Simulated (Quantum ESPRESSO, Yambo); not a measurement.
Planning a run of Yambo 5.3.0 on AgBr (Bromargyrite). The input:

```
HF_and_locXC
gw0
dyson
ppa
em1d
rim_cut
RandQpts= 1000000
RandGvec= 1 RL
EXXRLvcs= 76 Ry
VXCRLvcs= 304 Ry
Chimod= "HARTREE"
% BndsRnXp
 1 | 127 |
%
NGsBlkXp= 14.5 Ry
% LongDrXp
 1 | 1 | 1 |
%
% GbndRnge
 1 | 127 |
%
DysSolver= "n"
ExtendOut
PPAPntXp= 27.21138 eV
% QPkrange
 3 | 3 | 17 | 20 |
 1 | 1 | 17 | 20 |
%
```

```sh
OMP_NUM_THREADS=1 mpirun -n 4 yambo -F gw1.in -J gw1 -C gw1 > gw1.log
```

The stored states that it reads are on a 4×4×4 mesh. Symmetry: Fm-3m, No. 225, cubic system. Conventional cell: a = 5.774 Å, b = 5.774 Å, c = 5.774 Å, α = 90.00°, β = 90.00°, γ = 90.00°. Nearest to Ag lie 6 Br at 2.89 Å. Nearest to Br lie 6 Ag at 2.89 Å. Farther neighbours and most contacts between anions are not listed.

How long will it take on 4 MPI ranks of Arm Neoverse V1, shared host, and how much memory?

It took 2.4 min; on shared hardware allow 72 s to 4.8 min. Peak host memory was 1.6 GiB.

The screening grows as filled bands × empty bands × pairs of k points, times the square of the screening basis for the matrix.

[Paths, hosts, dates, memory and timing lines, banners, echoed tables and standing remarks are left out of the program output.]

[Logs are printed without paths, hosts, clocks, repeated set-up lines and the standing remarks that a program may print on its own settings, such as how far it seeks lower states.]

[Runs of the session that timed out or met a known fault of the program may be left out.]

[Hosts, paths, dates, database ids (printed as entryN), source tags and the programs' standing remarks are cut or masked in the printed files.]

[This study's Quantum ESPRESSO runs used version 7.5.]
